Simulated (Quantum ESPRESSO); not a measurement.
# P K ELNES/XANES of CdPS3 (R3) from DFT

Wanted: the P K-edge spectrum of CdPS3 (R3), site by site, with its photon-energy scale.

Calculated with Quantum ESPRESSO 7.5; X-ray absorption near-edge structure, plane-wave PAW LDA, one-electron final states by a Lanczos continued fraction.

Report form: the programs' logs are mostly left out.

### 1. Set-up

It takes space group R3 (No. 146, trigonal). Conventional cell: a = 6.224 Å, b = 6.224 Å, c = 19.490 Å, α = 90.00°, β = 90.00°, γ = 120.00°. Nearest to Cd lie 6 S at 2.71 to 2.75 Å. Cd has 6 S at 2.71 to 2.73 Å nearest. S has 1 P at 2.02 Å and 2 Cd at 2.71 to 2.75 Å nearest. S has 1 P at 2.05 Å and 2 Cd at 2.71 to 2.73 Å nearest. Nearest to P lie 3 S at 2.02 Å and 1 P at 2.23 Å. Nearest to P lie 3 S at 2.05 Å and 1 P at 2.23 Å. Farther neighbours and most contacts between anions are not listed.

### 2. The field without a hole

A plain self-consistent run shows whether there is a gap, which decides the set-up of the core-hole run.

Contents of scf.in:

```
&control
   calculation='scf', prefix='x', pseudo_dir='../pp', outdir='tmp', tprnfor=.true.
/
&system
   ibrav=0, nat=10, ntyp=4, nbnd=43
   ecutwfc=40, ecutrho=560
   occupations='smearing', smearing='mv', degauss=0.015
/
&electrons
   conv_thr=1.0e-07, electron_maxstep=120
   mixing_beta=0.5
/
ATOMIC_SPECIES
Cd 1.0 Cd.lda-n-kjpaw.UPF
S 1.0 S.lda-nl-kjpaw.UPF
P3 1.0 P.lda-nl-kjpaw.UPF
P4 1.0 P.lda-nl-kjpaw.UPF
CELL_PARAMETERS angstrom
  3.11200000 1.79671404 6.49666667
  -3.11200000 1.79671404 6.49666667
  0.00000000 -3.59342808 6.49666667
ATOMIC_POSITIONS crystal
Cd   0.67131333 0.67131333 0.67131333
Cd   0.32910000 0.32910000 0.32910000
S    0.60610000 0.90490000 0.23030000
S    0.90490000 0.23030000 0.60610000
S    0.23030000 0.60610000 0.90490000
S    0.39650000 0.09870000 0.76510000
S    0.09870000 0.76510000 0.39650000
S    0.76510000 0.39650000 0.09870000
P3   0.94236667 0.94236667 0.94236667
P4   0.05666667 0.05666667 0.05666667
K_POINTS automatic
5 5 5 0 0 0
```

Contents of Cd.lda-n-kjpaw.ld1.in:

```
&input
   title='Cd', zed=48., rel=1, iswitch=3, dft='PZ',
   config='[Kr] 5s2 5p0.5 4d9.5'
/
&inputp
   file_pseudopw='Cd.lda-n-kjpaw.UPF', author='',
   lpaw=.true.,
   pseudotype=3,
   lloc=-1,
   rcloc=2.4,
   which_augfun='PSQ',
   rmatch_augfun_nc=.true.,
   nlcc=.true.,
   new_core_ps=.true.,
   rcore=1.8,
   tm=.true.,
   lgipaw_reconstruction=.true., use_paw_as_gipaw=.true.
/
6
5S  1  0  2.00  0.00  1.60  2.30  0.0
5S  1  0  0.00  6.00  1.60  2.30  0.0
5P  2  1  0.50  0.00  1.60  2.30  0.0
5P  2  1  0.00  8.00  1.60  2.30  0.0
4D  3  2  9.50  0.00  0.75  1.80  0.0
4D  3  2  0.00  4.30  0.75  1.80  0.0
```

Contents of S.lda-nl-kjpaw.ld1.in:

```
&input
   title='S', zed=16., rel=1, iswitch=3, dft='PZ',
   config='[Ne] 3s2 3p4 3d-1'
/
&inputp
   file_pseudopw='S.lda-nl-kjpaw.UPF', author='',
   lpaw=.true.,
   pseudotype=3,
   lloc=2,
   which_augfun='PSQ',
   rmatch_augfun_nc=.true.,
   nlcc=.true.,
   new_core_ps=.true.,
   rcore=1.5,
   tm=.true.,
   lgipaw_reconstruction=.true., use_paw_as_gipaw=.true.
/
5
3S  1  0  2.00  0.00  1.50  1.70  0.0
3S  1  0  0.00  6.00  1.50  1.70  0.0
3P  2  1  4.00  0.00  1.50  1.70  0.0
3P  2  1  0.00  3.00  1.50  1.70  0.0
3D  3  2  0.00  1.50  1.60  1.60  0.0
```

Contents of P.lda-nl-kjpaw.ld1.in:

```
&input
   title='P', zed=15., rel=1, iswitch=3, dft='PZ',
   config='[Ne] 3s2 3p3 3d-1'
/
&inputp
   file_pseudopw='P.lda-nl-kjpaw.UPF', author='',
   lpaw=.true.,
   pseudotype=3,
   lloc=2,
   which_augfun='PSQ',
   rmatch_augfun_nc=.true.,
   nlcc=.true.,
   new_core_ps=.true.,
   rcore=1.5,
   tm=.true.,
   lgipaw_reconstruction=.true., use_paw_as_gipaw=.true.
/
5
3S  1  0  2.00  0.00  1.50  1.80  0.0
3S  1  0  0.00  6.00  1.50  1.80  0.0
3P  2  1  3.00  0.00  1.50  1.80  0.0
3P  2  1  0.00  3.00  1.50  1.80  0.0
3D  3  2  0.00  1.50  1.70  1.70  0.0
```

Launch:

```sh
$ OMP_NUM_THREADS=1 mpirun --oversubscribe --bind-to none -np 4 pw.x -nk 4 -in scf.in > scf.out
```

Run time: 54 s. Hardware: 4 MPI ranks of Arm Neoverse V2, shared host; peak memory 0.5 GiB; 3.6 min of CPU time.

Absorbing atoms carry a label of their own (element plus a letter or digit), as the spectrum program needs them as separate species.

The mesh shows a gap of 1.66 eV, so the hole is first treated in a charged cell, without the excited electron.

### 3. Spectrum without a core hole, P atom 9

This cheap baseline ignores the attraction of the hole: it shows the absorber's empty states as they are in the ground state.

The absorber has 3 S at 2.02 Å (pyramidal, site symmetry 3).

Contents of xspectra.in:

```
&input_xspectra
   calculation='xanes_dipole', edge='K'
   prefix='x', outdir='tmp', xiabs=3, xe0=6.1465
   xonly_plot=.false., x_save_file='xanes.sav'
   xniter=3000, xcheck_conv=20, xerror=0.005
   xcoordcrys=.false., xepsilon(1)=1, xepsilon(2)=0, xepsilon(3)=0
/
&plot
   xnepoint=413, xemin=-10, xemax=45, terminator=.true., cut_occ_states=.true.
   xgamma=0.4
/
&pseudos
   filecore='../P.wfc'
/
&cut_occ
   cut_desmooth=0.1, cut_stepl=0.05, cut_stepu=0.05, cut_ierror=1e-5
/
5 5 5 0 0 0
```

Launch:

```sh
$ OMP_NUM_THREADS=1 mpirun --oversubscribe --bind-to none -np 4 xspectra.x -nk 4 -in xspectra.in > xspectra.out
```

Elapsed: 2.7 min, on 4 MPI ranks; peak memory 0.43 GiB; 11 min of CPU time.

The P K spectrum, P atom 9, no core hole (energy from the lowest empty level; intensity scaled to a mean of 1 over the first 20 eV; the points at xe0, where the cut of filled states can leave a spike, are interpolated; polarised curves are means over the symmetry-equivalent atoms):

| E (eV) | isotropic | ε ⊥ c | ε ∥ c |
| --- | --- | --- | --- |
| -2.0 | 0.06 | 0.05 | 0.07 |
| -1.5 | 0.07 | 0.07 | 0.09 |
| -1.0 | 0.10 | 0.09 | 0.12 |
| -0.5 | 0.13 | 0.11 | 0.17 |
| 0.0 | 0.20 | 0.16 | 0.28 |
| 0.5 | 0.36 | 0.28 | 0.52 |
| 1.0 | 0.76 | 0.57 | 1.15 |
| 1.5 | 1.48 | 1.03 | 2.39 |
| 2.0 | 2.13 | 1.55 | 3.27 |
| 2.5 | 1.77 | 1.61 | 2.08 |
| 3.0 | 1.67 | 1.92 | 1.16 |
| 3.5 | 2.04 | 2.66 | 0.80 |
| 4.0 | 1.41 | 1.75 | 0.72 |
| 4.5 | 1.18 | 1.27 | 0.99 |
| 5.0 | 0.93 | 0.91 | 0.98 |
| 5.5 | 0.77 | 0.74 | 0.84 |
| 6.0 | 0.86 | 0.87 | 0.84 |
| 6.5 | 1.08 | 1.14 | 0.97 |
| 7.0 | 1.05 | 1.13 | 0.88 |
| 7.5 | 0.93 | 1.00 | 0.81 |
| 8.0 | 0.90 | 0.93 | 0.84 |
| 8.5 | 0.86 | 0.86 | 0.85 |
| 9.0 | 0.86 | 0.89 | 0.79 |
| 9.5 | 0.88 | 0.94 | 0.77 |
| 10.0 | 0.93 | 0.98 | 0.83 |
| 10.5 | 0.92 | 0.96 | 0.84 |
| 11.0 | 0.93 | 0.98 | 0.82 |
| 11.5 | 0.90 | 0.88 | 0.92 |
| 12.0 | 0.82 | 0.73 | 1.01 |
| 12.5 | 0.77 | 0.68 | 0.96 |
| 13.0 | 0.78 | 0.73 | 0.89 |
| 13.5 | 0.82 | 0.80 | 0.87 |
| 14.0 | 0.85 | 0.86 | 0.84 |
| 14.5 | 0.82 | 0.80 | 0.85 |
| 15.0 | 0.83 | 0.81 | 0.86 |
| 15.5 | 0.83 | 0.80 | 0.89 |
| 16.0 | 0.87 | 0.82 | 0.97 |
| 16.5 | 0.91 | 0.89 | 0.94 |
| 17.0 | 0.99 | 0.99 | 1.00 |
| 17.5 | 0.93 | 0.92 | 0.94 |
| 18.0 | 0.89 | 0.85 | 0.97 |
| 18.5 | 0.87 | 0.81 | 1.00 |
| 19.0 | 0.88 | 0.87 | 0.91 |
| 19.5 | 0.90 | 0.91 | 0.87 |
| 20.0 | 0.83 | 0.85 | 0.78 |
| 20.5 | 0.78 | 0.85 | 0.65 |
| 21.0 | 0.76 | 0.82 | 0.65 |
| 21.5 | 0.75 | 0.80 | 0.66 |
| 22.0 | 0.76 | 0.80 | 0.68 |
| 22.5 | 0.74 | 0.75 | 0.73 |
| 23.0 | 0.80 | 0.78 | 0.83 |
| 23.5 | 0.84 | 0.82 | 0.86 |
| 24.0 | 0.82 | 0.82 | 0.83 |
| 24.5 | 0.87 | 0.91 | 0.80 |
| 25.0 | 0.87 | 0.93 | 0.74 |
| 25.5 | 0.83 | 0.91 | 0.67 |
| 26.0 | 0.84 | 0.92 | 0.67 |
| 26.5 | 0.83 | 0.91 | 0.68 |
| 27.0 | 0.83 | 0.93 | 0.64 |
| 27.5 | 0.86 | 0.99 | 0.59 |
| 28.0 | 0.83 | 0.94 | 0.59 |
| 28.5 | 0.74 | 0.81 | 0.60 |
| 29.0 | 0.71 | 0.75 | 0.64 |
| 29.5 | 0.74 | 0.77 | 0.67 |
| 30.0 | 0.73 | 0.79 | 0.61 |
| 30.5 | 0.73 | 0.80 | 0.60 |
| 31.0 | 0.71 | 0.79 | 0.55 |
| 31.5 | 0.70 | 0.77 | 0.55 |
| 32.0 | 0.67 | 0.74 | 0.53 |

Main maxima below 24 eV (height): 2.1 eV (2.14), 3.5 eV (2.07), 6.5 eV (1.09), 10.8 eV (0.93) and 17.1 eV (1.00). A K edge sees empty p states on the absorber.

### 4. Another broadening

The final state's lifetime shortens with energy, so measured features broaden above the edge; the saved Lanczos coefficients are redrawn with a width that grows.

Contents of xspectra_plot.in:

```
&input_xspectra
   calculation='xanes_dipole', edge='K'
   prefix='x', outdir='tmp', xiabs=3, xe0=6.1465
   xonly_plot=.true., x_save_file='xanes.sav'
   xniter=3000, xcheck_conv=20, xerror=0.005
   xcoordcrys=.false., xepsilon(1)=1, xepsilon(2)=0, xepsilon(3)=0
/
&plot
   xnepoint=413, xemin=-10, xemax=45, terminator=.true., cut_occ_states=.true.
   gamma_mode='variable', gamma_energy(1)=4, gamma_energy(2)=25, gamma_value(1)=0.3, gamma_value(2)=2.5
/
&pseudos
   filecore='../P.wfc'
/
&cut_occ
   cut_desmooth=0.1, cut_stepl=0.05, cut_stepu=0.05, cut_ierror=1e-5
/
5 5 5 0 0 0
```

Launch:

```sh
$ OMP_NUM_THREADS=1 xspectra.x -in xspectra_plot.in > xspectra_plot.out
```

The job ended after 3.6 s (1 MPI rank; peak memory 0.05 GiB).

With a Lorentzian half width 0.3 eV up to 4 eV, rising linearly to 2.5 eV at 25 eV (counted from xe0, 0.8 eV below the zero used here), the maxima are 2.0 eV (2.39), 3.5 eV (2.25) and 6.7 eV (1.03).

### 5. Spectrum without a core hole, P atom 10

Without a hole the spectrum is the empty density of states of the right symmetry on the absorber, weighted by matrix elements. It needs only the small cell and serves as the baseline.

The absorber has 3 S at 2.05 Å (pyramidal, site symmetry 3).

Edit xspectra.in of step 3 so:

```diff
@@ -2,3 +2,3 @@
    calculation='xanes_dipole', edge='K'
-   prefix='x', outdir='tmp', xiabs=3, xe0=6.1465
+   prefix='x', outdir='tmp', xiabs=4, xe0=6.1465
    xonly_plot=.false., x_save_file='xanes.sav'
```

Launch:

```sh
$ OMP_NUM_THREADS=1 mpirun --oversubscribe --bind-to none -np 4 xspectra.x -nk 4 -in xspectra.in > xspectra.out
```

It took 2.7 min on 4 MPI ranks; peak memory 0.43 GiB.

The P K spectrum, P atom 10, no core hole (energy from the lowest empty level; intensity scaled to a mean of 1 over the first 20 eV; the points at xe0, where the cut of filled states can leave a spike, are interpolated; polarised curves are means over the symmetry-equivalent atoms):

| E (eV) | isotropic | ε ⊥ c | ε ∥ c |
| --- | --- | --- | --- |
| -2.0 | 0.06 | 0.06 | 0.07 |
| -1.5 | 0.08 | 0.07 | 0.09 |
| -1.0 | 0.10 | 0.09 | 0.12 |
| -0.5 | 0.14 | 0.12 | 0.16 |
| 0.0 | 0.21 | 0.18 | 0.26 |
| 0.5 | 0.38 | 0.32 | 0.49 |
| 1.0 | 0.81 | 0.67 | 1.09 |
| 1.5 | 1.57 | 1.23 | 2.23 |
| 2.0 | 2.40 | 1.94 | 3.32 |
| 2.5 | 1.99 | 1.90 | 2.17 |
| 3.0 | 1.67 | 1.92 | 1.16 |
| 3.5 | 1.87 | 2.42 | 0.79 |
| 4.0 | 1.29 | 1.59 | 0.69 |
| 4.5 | 1.14 | 1.23 | 0.96 |
| 5.0 | 0.93 | 0.91 | 0.97 |
| 5.5 | 0.75 | 0.72 | 0.82 |
| 6.0 | 0.84 | 0.85 | 0.81 |
| 6.5 | 1.06 | 1.12 | 0.95 |
| 7.0 | 1.04 | 1.11 | 0.89 |
| 7.5 | 0.93 | 0.98 | 0.83 |
| 8.0 | 0.89 | 0.90 | 0.87 |
| 8.5 | 0.85 | 0.84 | 0.88 |
| 9.0 | 0.85 | 0.87 | 0.82 |
| 9.5 | 0.89 | 0.93 | 0.82 |
| 10.0 | 0.94 | 0.98 | 0.88 |
| 10.5 | 0.92 | 0.94 | 0.87 |
| 11.0 | 0.92 | 0.97 | 0.83 |
| 11.5 | 0.91 | 0.89 | 0.94 |
| 12.0 | 0.83 | 0.74 | 1.01 |
| 12.5 | 0.77 | 0.69 | 0.94 |
| 13.0 | 0.78 | 0.73 | 0.87 |
| 13.5 | 0.81 | 0.78 | 0.86 |
| 14.0 | 0.84 | 0.84 | 0.83 |
| 14.5 | 0.80 | 0.79 | 0.82 |
| 15.0 | 0.81 | 0.81 | 0.82 |
| 15.5 | 0.81 | 0.80 | 0.85 |
| 16.0 | 0.85 | 0.81 | 0.93 |
| 16.5 | 0.88 | 0.87 | 0.90 |
| 17.0 | 0.96 | 0.96 | 0.96 |
| 17.5 | 0.91 | 0.91 | 0.91 |
| 18.0 | 0.87 | 0.84 | 0.93 |
| 18.5 | 0.85 | 0.80 | 0.97 |
| 19.0 | 0.87 | 0.86 | 0.89 |
| 19.5 | 0.88 | 0.89 | 0.86 |
| 20.0 | 0.82 | 0.85 | 0.76 |
| 20.5 | 0.78 | 0.85 | 0.65 |
| 21.0 | 0.76 | 0.81 | 0.66 |
| 21.5 | 0.75 | 0.80 | 0.65 |
| 22.0 | 0.77 | 0.81 | 0.68 |
| 22.5 | 0.75 | 0.76 | 0.74 |
| 23.0 | 0.81 | 0.80 | 0.85 |
| 23.5 | 0.84 | 0.83 | 0.86 |
| 24.0 | 0.82 | 0.82 | 0.83 |
| 24.5 | 0.86 | 0.90 | 0.79 |
| 25.0 | 0.84 | 0.90 | 0.74 |
| 25.5 | 0.79 | 0.86 | 0.67 |
| 26.0 | 0.80 | 0.86 | 0.66 |
| 26.5 | 0.79 | 0.84 | 0.68 |
| 27.0 | 0.78 | 0.85 | 0.64 |
| 27.5 | 0.80 | 0.90 | 0.59 |
| 28.0 | 0.76 | 0.85 | 0.59 |
| 28.5 | 0.69 | 0.74 | 0.59 |
| 29.0 | 0.67 | 0.69 | 0.63 |
| 29.5 | 0.70 | 0.72 | 0.66 |
| 30.0 | 0.70 | 0.74 | 0.60 |
| 30.5 | 0.70 | 0.76 | 0.59 |
| 31.0 | 0.68 | 0.74 | 0.54 |
| 31.5 | 0.66 | 0.71 | 0.55 |
| 32.0 | 0.64 | 0.69 | 0.53 |

Main maxima below 24 eV (height): 2.1 eV (2.43), 3.5 eV (1.90), 6.7 eV (1.07), 9.9 eV (0.95) and 17.1 eV (0.97). 

### 6. Another broadening

Edit xspectra_plot.in of step 4 so:

```diff
@@ -2,3 +2,3 @@
    calculation='xanes_dipole', edge='K'
-   prefix='x', outdir='tmp', xiabs=3, xe0=6.1465
+   prefix='x', outdir='tmp', xiabs=4, xe0=6.1465
    xonly_plot=.true., x_save_file='xanes.sav'
```

Launch:

```sh
$ OMP_NUM_THREADS=1 xspectra.x -in xspectra_plot.in > xspectra_plot.out
```

Elapsed: 3.6 s, on 1 MPI rank; peak memory 0.05 GiB.

With a Lorentzian half width 0.3 eV up to 4 eV, rising linearly to 2.5 eV at 25 eV (counted from xe0, 0.8 eV below the zero used here), the maxima are 2.1 eV (2.75), 3.5 eV (2.05) and 6.7 eV (1.01).

### 7. Reference energy of the cell

The photon energy needs a difference of total energies, so the cell and mesh of the coming hole run are first run without a hole.

Contents of scf.in:

```
&control
   calculation='scf', prefix='x', pseudo_dir='../pp', outdir='tmp', tprnfor=.true.
/
&system
   ibrav=0, nat=10, ntyp=3, nbnd=39
   ecutwfc=40, ecutrho=560
   occupations='fixed'
/
&electrons
   conv_thr=1.0e-07, electron_maxstep=120
   mixing_beta=0.5
/
ATOMIC_SPECIES
Cd 1.0 Cd.lda-n-kjpaw.UPF
S 1.0 S.lda-nl-kjpaw.UPF
P 1.0 P.lda-nl-kjpaw.UPF
CELL_PARAMETERS angstrom
  3.11200000 5.39014211 0.00000000
  -3.11200000 5.39014211 0.00000000
  0.00000000 -3.59342808 6.49666667
ATOMIC_POSITIONS crystal
Cd   0.67131333 0.67131333 0.01394000
Cd   0.32910000 0.32910000 0.98730000
S    0.60610000 0.90490000 0.74130000
S    0.90490000 0.23030000 0.74130000
S    0.23030000 0.60610000 0.74130000
S    0.39650000 0.09870000 0.26030000
S    0.09870000 0.76510000 0.26030000
S    0.76510000 0.39650000 0.26030000
P    0.94236667 0.94236667 0.82710000
P    0.05666667 0.05666667 0.17000000
K_POINTS automatic
4 4 4 0 0 0
```

Launch:

```sh
$ OMP_NUM_THREADS=1 mpirun --oversubscribe --bind-to none -np 4 pw.x -nk 4 -in scf.in > scf.out
```

Elapsed: 33 s, on 4 MPI ranks; peak memory 0.46 GiB.

Reference energy: -387748.490 eV with the cores included.

### 8. The atom with a core hole

The final state has one core electron fewer, so a PAW data set is made for an atom with that hole.

Contents of P.lda-nl-kjpaw-1sch.ld1.in:

```
&input
   title='P', zed=15., rel=1, iswitch=3, dft='PZ',
   config='1s1 2s2 2p6 3s2 3p4 3d-1'
/
&inputp
   file_pseudopw='P.lda-nl-kjpaw-1sch.UPF', author='',
   lpaw=.true.,
   pseudotype=3,
   lloc=2,
   which_augfun='PSQ',
   rmatch_augfun_nc=.true.,
   nlcc=.true.,
   new_core_ps=.true.,
   rcore=1.5,
   tm=.true.,
   zval=6,
   lgipaw_reconstruction=.true., use_paw_as_gipaw=.true.
/
5
3S  1  0  2.00  0.00  1.50  1.80  0.0
3S  1  0  0.00  6.00  1.50  1.80  0.0
3P  2  1  4.00  0.00  1.50  1.80  0.0
3P  2  1  0.00  3.00  1.50  1.80  0.0
3D  3  2  0.00  1.50  1.70  1.70  0.0
```

Launch:

```sh
$ ld1.x < P.lda-nl-kjpaw-1sch.ld1.in > P.lda-nl-kjpaw-1sch.ld1.out
```

The job ended after 0.59 s (1 MPI rank; peak memory 0.16 GiB).

Removing the core electron and adding it to the valence shell costs the free atom 2145.9 eV.

### 9. Cell with FCH, P atom 9

The holes are 6.2 Å apart. The excited electron is left out and a uniform background balances the charge.

Edit scf.in of step 7 so:

```diff
@@ -4,5 +4,6 @@
 &system
-   ibrav=0, nat=10, ntyp=3, nbnd=39
+   ibrav=0, nat=10, ntyp=4, nbnd=39
    ecutwfc=40, ecutrho=560
    occupations='fixed'
+   tot_charge=1
 /
@@ -15,2 +16,3 @@
 S 1.0 S.lda-nl-kjpaw.UPF
+P0 1.0 P.lda-nl-kjpaw-1sch.UPF
 P 1.0 P.lda-nl-kjpaw.UPF
@@ -29,3 +31,3 @@
 S    0.76510000 0.39650000 0.26030000
-P    0.94236667 0.94236667 0.82710000
+P0   0.94236667 0.94236667 0.82710000
 P    0.05666667 0.05666667 0.17000000
```

Launch:

```sh
$ OMP_NUM_THREADS=1 mpirun --oversubscribe --bind-to none -np 4 pw.x -nk 4 -in scf.in > scf.out
```

Run time: 37 s. Hardware: 4 MPI ranks; peak memory 0.47 GiB; 2.4 min of CPU time.

Energy with the hole: -385605.128 eV, cores included.

### 10. Spectrum with FCH, P atom 9

The Lanczos recursion gives the spectrum without computing empty bands; each polarisation needs a run of its own on the full k mesh. xe0 is set between filled and empty states, and states below it are cut. The file of filecore holds the core orbital, taken from the hole-free data set.

Edit xspectra.in of step 5 so:

```diff
@@ -2,3 +2,3 @@
    calculation='xanes_dipole', edge='K'
-   prefix='x', outdir='tmp', xiabs=4, xe0=6.1465
+   prefix='x', outdir='tmp', xiabs=3, xe0=5.9047
    xonly_plot=.false., x_save_file='xanes.sav'
```

xspectra_1.in, as its differences from xspectra.in of step 10:

```diff
@@ -5,3 +5,3 @@
    xniter=3000, xcheck_conv=20, xerror=0.005
-   xcoordcrys=.false., xepsilon(1)=1, xepsilon(2)=0, xepsilon(3)=0
+   xcoordcrys=.false., xepsilon(1)=0, xepsilon(2)=0, xepsilon(3)=1
 /
```

Launch:

```sh
$ OMP_NUM_THREADS=1 mpirun --oversubscribe --bind-to none -np 4 xspectra.x -nk 4 -in xspectra.in > xspectra.out
```

Run time: 2.2 min. Hardware: 4 MPI ranks; peak memory 0.41 GiB; 8.9 min of CPU time.

The P K spectrum, P atom 9, full core hole (charged cell) (energy from the lowest empty level; intensity scaled to a mean of 1 over the first 20 eV; the points at xe0, where the cut of filled states can leave a spike, are interpolated; polarised curves are means over the symmetry-equivalent atoms):

| E (eV) | isotropic | ε ⊥ c | ε ∥ c |
| --- | --- | --- | --- |
| -2.0 | 0.10 | 0.09 | 0.10 |
| -1.4 | 0.14 | 0.13 | 0.15 |
| -0.8 | 0.23 | 0.20 | 0.28 |
| -0.2 | 0.40 | 0.34 | 0.53 |
| 0.4 | 1.05 | 0.80 | 1.55 |
| 1.0 | 2.40 | 2.09 | 3.01 |
| 1.6 | 3.58 | 3.78 | 3.19 |
| 2.2 | 2.26 | 2.53 | 1.70 |
| 2.8 | 1.29 | 1.57 | 0.71 |
| 3.4 | 1.29 | 1.69 | 0.47 |
| 4.0 | 0.90 | 1.14 | 0.42 |
| 4.6 | 0.77 | 0.78 | 0.75 |
| 5.2 | 0.70 | 0.67 | 0.77 |
| 5.8 | 0.62 | 0.62 | 0.63 |
| 6.4 | 0.88 | 0.92 | 0.80 |
| 7.0 | 0.97 | 1.04 | 0.83 |
| 7.6 | 0.82 | 0.84 | 0.77 |
| 8.2 | 0.71 | 0.70 | 0.73 |
| 8.8 | 0.73 | 0.70 | 0.79 |
| 9.4 | 0.79 | 0.80 | 0.76 |
| 10.0 | 0.86 | 0.89 | 0.79 |
| 10.6 | 0.84 | 0.83 | 0.84 |
| 11.2 | 0.79 | 0.78 | 0.80 |
| 11.8 | 0.77 | 0.72 | 0.87 |
| 12.4 | 0.71 | 0.63 | 0.87 |
| 13.0 | 0.71 | 0.68 | 0.78 |
| 13.6 | 0.78 | 0.77 | 0.78 |
| 14.2 | 0.78 | 0.78 | 0.78 |
| 14.8 | 0.76 | 0.75 | 0.79 |
| 15.4 | 0.77 | 0.77 | 0.78 |
| 16.0 | 0.82 | 0.81 | 0.85 |
| 16.6 | 0.86 | 0.87 | 0.84 |
| 17.2 | 0.86 | 0.87 | 0.83 |
| 17.8 | 0.75 | 0.74 | 0.78 |
| 18.4 | 0.77 | 0.74 | 0.82 |
| 19.0 | 0.77 | 0.78 | 0.74 |
| 19.6 | 0.77 | 0.82 | 0.67 |
| 20.2 | 0.74 | 0.79 | 0.65 |
| 20.8 | 0.69 | 0.76 | 0.54 |
| 21.4 | 0.67 | 0.73 | 0.57 |
| 22.0 | 0.69 | 0.74 | 0.60 |
| 22.6 | 0.71 | 0.76 | 0.63 |
| 23.2 | 0.76 | 0.78 | 0.72 |
| 23.8 | 0.79 | 0.82 | 0.74 |
| 24.4 | 0.77 | 0.83 | 0.65 |
| 25.0 | 0.75 | 0.83 | 0.60 |
| 25.6 | 0.70 | 0.78 | 0.55 |
| 26.2 | 0.69 | 0.76 | 0.53 |
| 26.8 | 0.66 | 0.71 | 0.57 |
| 27.4 | 0.65 | 0.70 | 0.54 |
| 28.0 | 0.64 | 0.70 | 0.51 |
| 28.6 | 0.58 | 0.61 | 0.53 |
| 29.2 | 0.57 | 0.56 | 0.58 |
| 29.8 | 0.62 | 0.63 | 0.59 |
| 30.4 | 0.62 | 0.67 | 0.54 |
| 31.0 | 0.61 | 0.66 | 0.52 |
| 31.6 | 0.58 | 0.62 | 0.51 |

Main maxima below 24 eV (height): 1.5 eV (3.64), 3.4 eV (1.29), 4.9 eV (0.81), 6.9 eV (0.97), 10.2 eV (0.87) and 17.0 eV (0.88). 

The hole costs E(hole) − E(ground) = 2143.36 eV, and the lowest empty level of the hole cell lies at 6.53 eV, which puts the zero at 2149.89 eV. One term is added: -15.84 eV, since the hole is spin-paired here and a spin-polarised one costs that much less in the free atom (computed apart). The photon energy is then 2134.05 eV. The functional and the charged cell's background leave an error in such absolute values: in the free atom LDA prices this hole 8.5 eV below PBE (computed apart), and PBE is itself good to a few eV.

### 11. Another broadening

Edit xspectra_plot.in of step 6 so:

```diff
@@ -2,3 +2,3 @@
    calculation='xanes_dipole', edge='K'
-   prefix='x', outdir='tmp', xiabs=4, xe0=6.1465
+   prefix='x', outdir='tmp', xiabs=3, xe0=5.9047
    xonly_plot=.true., x_save_file='xanes.sav'
```

Launch:

```sh
$ OMP_NUM_THREADS=1 xspectra.x -in xspectra_plot.in > xspectra_plot.out
```

Wall time 3.5 s (1 MPI rank); peak memory 0.05 GiB.

With a Lorentzian half width 0.3 eV up to 4 eV, rising linearly to 2.5 eV at 25 eV (counted from xe0, 0.6 eV below the zero used here), the maxima are 1.5 eV (4.12), 3.5 eV (1.34) and 6.9 eV (0.90).

### 12. Cell with FCH, P atom 10

Edit scf.in of step 9 so:

```diff
@@ -16,4 +16,4 @@
 S 1.0 S.lda-nl-kjpaw.UPF
+P 1.0 P.lda-nl-kjpaw.UPF
 P0 1.0 P.lda-nl-kjpaw-1sch.UPF
-P 1.0 P.lda-nl-kjpaw.UPF
 CELL_PARAMETERS angstrom
@@ -31,4 +31,4 @@
 S    0.76510000 0.39650000 0.26030000
-P0   0.94236667 0.94236667 0.82710000
-P    0.05666667 0.05666667 0.17000000
+P    0.94236667 0.94236667 0.82710000
+P0   0.05666667 0.05666667 0.17000000
 K_POINTS automatic
```

Launch:

```sh
$ OMP_NUM_THREADS=1 mpirun --oversubscribe --bind-to none -np 4 pw.x -nk 4 -in scf.in > scf.out
```

Elapsed: 36 s, on 4 MPI ranks; peak memory 0.46 GiB.

Energy with the hole: -385605.138 eV, cores included.

(Part 1 of 2 ends here.)

[Logs are printed without paths, hosts, clocks, repeated set-up lines and the standing remarks that a program may print on its own settings, such as how far it seeks lower states.]

[Hosts, paths, dates, database ids (printed as entryN), source tags and the programs' standing remarks are cut or masked in the printed files.]

[Lists of maxima count a maximum above −3 eV only where it reaches 4 % of the highest in the window and stands out from its surroundings by 2 % of it (1.5 % where it reaches 55 %); shoulders and weaker maxima are passed over, and of the rest the first, up to two pre-edge ones and the few strongest are named.]
